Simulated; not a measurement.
# C_i (6-fold void) in C (Fd-3m), charge 0, part 2 of 2

Wanted: the geometry of C_i (6-fold void) at charge 0 in C (Fd-3m), and the states that it brings. We take a cell of 128 host atoms with 1 C put in.

Plane-wave PAW DFT, PBEsol; relaxation and single points of a defect supercell.

So far. Step 2 (Geometry, PBEsol): Among the bonds that opened: C79–C72 1.54 to 2.19 Å; C79–C78 1.54 to 2.18 Å.

### Step 3. Levels and charges at this geometry

Level of this step: plane-wave PAW DFT, PBEsol; single point of a neutral defect supercell on the structure relaxed with PBEsol.

Defect states can disperse in a cell of this size, so the energy is taken again at a 2×2×2 shifted mesh, on the relaxed structure. This run also reports how far each state near the gap is spread.

The sampling is now a 2×2×2 shifted mesh.

The input, q0.point/input.yaml:

```yaml
crystal:
  checkpoint: "../q0.relax.run"
  host: checkpoint
basis:
  ecutwfc: 420
  xc_grid: 2
hamiltonian:
  xc: pbesol
kpoints:
  mp_grid: { grid: [2, 2, 2], shift: [0.5, 0.5, 0.5] }
scf:
  occupations: { method: fermi_dirac, width: 0.01 }
  max_iter: 60
output:
  forces: true
  eigenvalues: true
  charged_corrections:
    epsilon: 5.87
    static_epsilon: 5.87
    defect_position: [0.53125, 0.15625, 0.65625]
  eigenstates: { localisation: true }
  populations: true
  band_densities: [{ bands: [v1, v1] }, { bands: [c1, c1] }]
  write_density: true
  write_potential: true
  volumetric_format: npy
  elf: true
checkpoint:
  read: "../q0.relax.run"
  write: "../q0.point.run"
  compress: false
  write_wavefunctions: false
  write_every: 100000
```

The run is started by

```console
dft run input.yaml --threads 8 --pin off --max-ram 22609MiB --backend cpu --events-out ev --progress --plain --runs-dir out
```

Numbers of over 12 decimals in the logs are rounded to 6 here.

The program printed:

```text
[...]
crystal.checkpoint: the structure is that of <dir>, a `relax` run, at its step 20: its result, under pbesol at a charge of 0 e; 129 atoms read, 0 with a starting moment; crystal.structure_sha256 for this input is
[...]
Crystal: 129 atoms, lattice volume = 718.125 Å³
Basis set: ecut = 420 eV, 14163 PW (Γ), exchange–correlation on 144×144×144 points (8 copies of the dense FFT grid, shifted against one another)
Bands: 387, of which v1, the nominal top of the filled ones, is band 258 counted from 1 (257 counted from 0)
Symmetry: 1 space group operations
[...]
k-points: 4 of 8 (time reversal used)
[...]
Stability of the state it starts from, as read at its close in the unpolarized treatment: not read negative (Ritz values of 1 − χ₀K, real part plus size of imaginary part, from 1.2 to 1.7, by its mixing steps under no symmetry)
[...]
iter 1 solved again at ethr=5.65e-6 eV; its pass at ethr=3.10e-3 eV (dr2=2.92e-2 eV) is discarded
[...]
SCF iter   6: F=-31808.337499 eV  HF=-31808.337499 eV  |F-HF|=9.49e-9  |Δ(HF+E_count)|=   6.76e-8  Δρ=1.85e-6  dr2=2.08e-8  ethr=1.94e-11  ⟨swp⟩=13.5  Hψ=9108  notcnv=0
SCF 1 converged in 6 iterations: F = -31808.337499 eV  dr2 = 2.08e-8
[...]
SCF converged after 6 iterations
Free energy (F): -31808.337499 eV
[...]
Internal energy: -31808.337499 eV  (E = F + TS)
E sigma→0 (E₀):  -31808.337499 eV
Fermi energy:    15.670971 eV
[...]
--- Forces (eV/Å), atoms counted from 1 ---
  atom   1  C      0.03607515     0.03553621     0.03295657
  atom   2  C     -0.03976716    -0.03887376    -0.03699872
  [... 37 atoms left out ...]
  atom  40  C     -0.02386423    -0.05452869    -0.02163075
  [... 5 atoms left out ...]
  atom  46  C     -0.03887524    -0.03681100    -0.04973035
  atom  47  C      0.05637191     0.03046457     0.01748528
  [... 22 atoms left out ...]
  atom  70  C     -0.01481731    -0.04247637    -0.03304815
  atom  71  C      0.00706126     0.07893406     0.01432033
  atom  72  C      0.02376196    -0.12733333    -0.12886886
  [... 4 atoms left out ...]
  atom  77  C      0.00203163     0.02215511     0.08703778
  atom  78  C     -0.15203873    -0.02750759     0.06015547
  atom  79  C      0.00716866     0.02754111     0.07494993
  [... 49 atoms left out ...]
  atom 129  C      0.02957178     0.07633376    -0.02645252
  max |Σ_I F_I| component: 9.37e-5 eV/Å
--- Band table (eV) ---
[...]
[... further k-points left out ...]
--- Löwdin populations: 129 sites ---
  site symbol       q [e]
     0      C      3.9871
     1      C      3.9872
  [... 37 atoms left out ...]
    39      C      3.9896
  [... 5 atoms left out ...]
    45      C      3.9875
    46      C      3.9980
  [... 22 atoms left out ...]
    69      C      3.9932
    70      C      3.9772
    71      C      3.9691
  [... 4 atoms left out ...]
    76      C      3.9674
    77      C      3.9684
    78      C      4.0166
  [... 49 atoms left out ...]
   128      C      4.0170
  spilling = 0.003361 (of n_electrons = 516.000000)
--- Band densities, each state counted as filled ---
  window                                       electrons  max residual (eV)  cut levels
  bands: [v1, v1]                               2.000000             2.0e-9           0
  bands: [c1, c1]                               2.000000             2.5e-4           0
```

Elapsed: 67 s, on 8 threads of Arm Neoverse V2, shared host; peak memory 5.3 GiB.

Under PBEsol at a 2×2×2 shifted mesh the largest force component on this structure is 0.20 eV/Å, so it isn't at rest in these settings.

From eigenstates.tsv, first k-point; energies on the run's zero. The participation number counts the atoms that a state is spread over, of 129; bands count from 0.

```csv
spin,band,energy (eV),occupation,participation,largest share on,share
both,252,12.274,2.00,123.4,C110,0.01
both,253,12.372,2.00,124.7,C103,0.01
both,254,12.822,2.00,127.0,C113,0.01
both,255,13.282,2.00,126.3,C113,0.01
both,256,13.377,2.00,127.7,C71,0.01
both,257,15.171,2.00,6.6,C79,0.27
both,258,15.993,0.00,7.5,C79,0.25
both,259,17.995,0.00,121.1,C80,0.01
both,260,18.041,0.00,122.5,C129,0.01
both,261,18.148,0.00,118.3,C89,0.01
both,262,18.186,0.00,114.8,C91,0.01
```

Under PBEsol at the first k-point of a 2×2×2 shifted mesh, the highest filled state is spread over 7 of 129 atoms, and the lowest empty one, 0.82 eV above it, is spread over 7 of 129 atoms.

Valence electrons by atom (Löwdin), nearest atoms first, with the excess over far atoms of the same element, which can also hold differences between inequivalent host sites (the log counts sites from 0):

```csv
atom,distance from the centre (Å),electrons,excess
C129,0.92,4.017,0.030
C72,1.45,3.969,-0.018
C77,1.51,3.967,-0.020
C78,1.52,3.968,-0.019
C70,1.55,3.993,0.006
C71,1.58,3.977,-0.010
C79,2.06,4.017,0.030
C46,2.26,3.988,0.001
```

Smooth density of the highest filled band in the bc plane at fractional x = 0.531, through the centre, with atoms of C within 0.45 Å of it.

Ten steps, logarithmic in the rise over the least value, from '_' (0.00 Å⁻³) to '@' (0.41 Å⁻³), each cell a mean:
```
::..__..____--==::____________________________________..
--::__..::::..----..__________________________________..
..--..::==++--::==::......__..________________..__......
----==::++****--====--==--....--..::......::..::::..--==
++--++++--####++==**==++**==::----::::::::::::--==::--**
**--++##**++##++==**++::++**----==::..::::--::::----::**
++----**@@@@%%==--****--::==--::--::....::..::..::------
..::..==##@@%%--..====--......__......____________......
__..__..==++++::......::..______________________________
__..::..__......====..________..________________________
____....____..--==++==::..____....______________________
______..____::========--::..____________________________
____________..::----::::::..____________________________
____________....__......________________________________
____________......____________....______________________
______________..::..__________....______________________
________________________________________________________
________________________________________________________
________________________________________________________
________________________________________________________
________________________________________________________
______________....____________________________....______
______________..::::__________________________..::..____
____________..____....__________________________....____
```
Columns run along b (10.1 Å), rows up along c (10.1 Å). Atoms in or near the plane, at fractional coordinates: C at (0.00, 0.99), C at (0.07, 0.06), C at (0.00, 0.25), C at (0.06, 0.31), C at (0.00, 0.50), C at (0.06, 0.56), C at (0.99, 0.75), C at (0.04, 0.80), C at (0.25, 0.00), C at (0.31, 0.06), C at (0.25, 0.25), C at (0.31, 0.31), C at (0.25, 0.49), C at (0.33, 0.82) and more.

Smooth density of the lowest empty band in the bc plane at fractional x = 0.531, through the centre, with atoms of C within 0.45 Å of it.

Ten steps, logarithmic in the rise over the least value, from '0' (0.00 Å⁻³) to '9' (0.43 Å⁻³), each cell a mean:
```
0000014653000000000000000000
1001112465310000000000000001
2211344335420000000000000001
3442256654310001000000000012
3554225665422101100000000013
3332234433333310000000000002
2103698666411320000000000000
0003699655531000000000000000
1101478742332100000000000000
0121025664100111000000000000
0011112223211000000000000000
0000015653112100000000000000
0000013554300100000000000000
0000023223210000000000000000
0000013442000011000000000000
0000001344200011100000000000
0000001122100000000000000000
0000002322100000000000000000
0000002332100000000000000000
0000001222100000000000000000
0000012222100000000000000000
1100023432100000000000000000
0121013444100000000000001000
0112112222210000000000000000
```
Columns run along b (10.1 Å), rows up along c (10.1 Å). Atoms in or near the plane, at fractional coordinates: C at (0.00, 0.99), C at (0.07, 0.06), C at (0.00, 0.25), C at (0.06, 0.31), C at (0.00, 0.50), C at (0.06, 0.56), C at (0.99, 0.75), C at (0.04, 0.80), C at (0.25, 0.00), C at (0.31, 0.06), C at (0.25, 0.25), C at (0.31, 0.31), C at (0.25, 0.49), C at (0.33, 0.82) and more.

Electrostatic potential energy in the bc plane at fractional x = 0.531, through the centre, with atoms of C within 0.45 Å of it. With pseudopotentials it is smooth inside the atoms' cores, unlike the true potential.

Ten even steps from '_' (-50 eV) to '@' (14 eV), each cell a mean:
```
__++%%@@@@%%--..==%%@@@@##::__==%%@@@@##::__++%%@@@@##..
++**@@@@@@@@%%****%%@@@@@@%%****%%@@@@@@%%++**@@@@@@@@##
####@@@@@@@@@@%%**++%%@@@@@@##**##@@@@@@@@##**%%@@@@@@%%
==::++%%@@@@@@%%--__::##@@@@##::..++@@@@%%**..::##@@@@%%
++..::**%%%%%%##**..__++##****==__::####****--__==##****
==**++##++--++**####**##**::..++****##==..::******##--__
..**%%%%++____++%%@@@@@@%%==..--%%@@@@##::__++%%@@%%++__
++##@@@@%%--__--%%@@@@@@@@%%****%%@@@@@@%%****@@@@@@@@##
##**%%@@@@@@##**%%@@@@@@@@@@##**##@@@@@@@@##**##@@@@@@@@
**..::##@@@@@@##++**%%@@@@@@**....**@@@@@@**....**@@@@@@
##--__==%%##**##++--**%%**++##==__--####**##--__--####**
--******##==__--****##%%--__::******##==..::******##==__
__++%%@@@@**..__++%%@@@@**::..++@@@@@@##::__++%%@@@@##..
++**@@@@@@@@##==**%%@@@@@@##**##@@@@@@@@##++**@@@@@@@@##
##**##@@@@@@@@##**##@@@@@@@@##**##@@@@@@@@##**##@@@@@@@@
**..::**@@@@@@**::::**@@@@@@**....**@@@@@@**....**@@@@@@
##--__--####**##--__--##****##==__--####**##--__--####**
--******##==__::******##==__::******##==__::##****##++..
__++%%@@@@##::__++%%@@@@##::__++%%@@@@##::__++%%@@@@##::
++**%%@@@@@@##++**%%@@@@@@##****@@@@@@@@##++**@@@@@@@@##
##**##@@@@@@@@##++##@@@@@@@@##**##@@@@@@@@##**##@@@@@@@@
**::::**@@@@@@**....++@@@@@@**....**@@@@@@**....**@@@@@@
##--__::####**##==__--####**##==__--####**##--__--######
--##++++##++..::******%%==__::******##==__::##****##++..
```
Columns run along b (10.1 Å; values clipped at the 3rd and 97th percentile), rows up along c (10.1 Å). Atoms in or near the plane, at fractional coordinates: C at (0.00, 0.99), C at (0.07, 0.06), C at (0.00, 0.25), C at (0.06, 0.31), C at (0.00, 0.50), C at (0.06, 0.56), C at (0.99, 0.75), C at (0.04, 0.80), C at (0.25, 0.00), C at (0.31, 0.06), C at (0.25, 0.25), C at (0.31, 0.31), C at (0.25, 0.49), C at (0.33, 0.82) and more.

### Step 4. Results

```
charge                                                                 : 0
total moment                                                           : none, the run has no spin polarisation
energy over the lowest state of this charge, uncorrected               : 0.22 eV
energy gained in the first finished relaxation of this state as set up : 15.39 eV, from the start as set up
largest displacement from the places given at the start                : 0.92 Å
neighbours of C129                                                     : C 1.28, C 1.40, C 1.40, C 2.16, C 2.16, C 2.19, C 2.19, C 2.23, C 2.24 Å
highest filled state at the first k-point                              : spread over 7 of 129 atoms
lowest empty state at the first k-point                                : 0.82 eV above it, spread over 7 of 129 atoms
```

**Reading.** At charge 0 the cell relaxes by 15.39 eV from its start (a figure that depends in part on that start) in its first finished relaxation; after the last one (PBEsol) atoms stand up to 0.92 Å from the places given at the start; at the first k-point the highest filled state is spread over 7 of 129 atoms and the lowest empty one lies 0.82 eV above it. place-levels (PBEsol) holds charge 0 at 2 μB (lowest) and 0 μB (0.22 eV over the lowest), and puts (+1/0) at 0.85 eV and (0/−1) at 3.23 eV above the valence top, with a gap of 4.02 eV. Another run of this charge, with another spin or start, lies 0.22 eV lower under PBEsol at a 2×2×2 shifted mesh, so this is not the ground state. The energy fell by 15.388 eV from the randomly displaced start; against the sites as typed, C129 ends farthest off, by 0.92 Å, once the mean shift is taken out. C129 ends 0.92 Å from where it was put, so the defect's name tells the start alone. Limits: PBEsol makes the gap too small and tends to spread out bound carriers; force components of up to 0.20 eV/Å remain in a run at the final settings.

[Logs are printed without paths, hosts, clocks, repeated set-up lines and the standing remarks that a program may print on its own settings, such as how far it seeks lower states.]

[Hosts, paths, dates, database ids (printed as entryN), source tags and the programs' standing remarks are cut or masked in the printed files.]

[A defect's name tells the site on which it was built; relaxed atoms can leave that site.]

[For some hosts the program warned that the k-mesh of the response run may be too coarse for force constants and the static dielectric constant; such warnings are not shown here.]
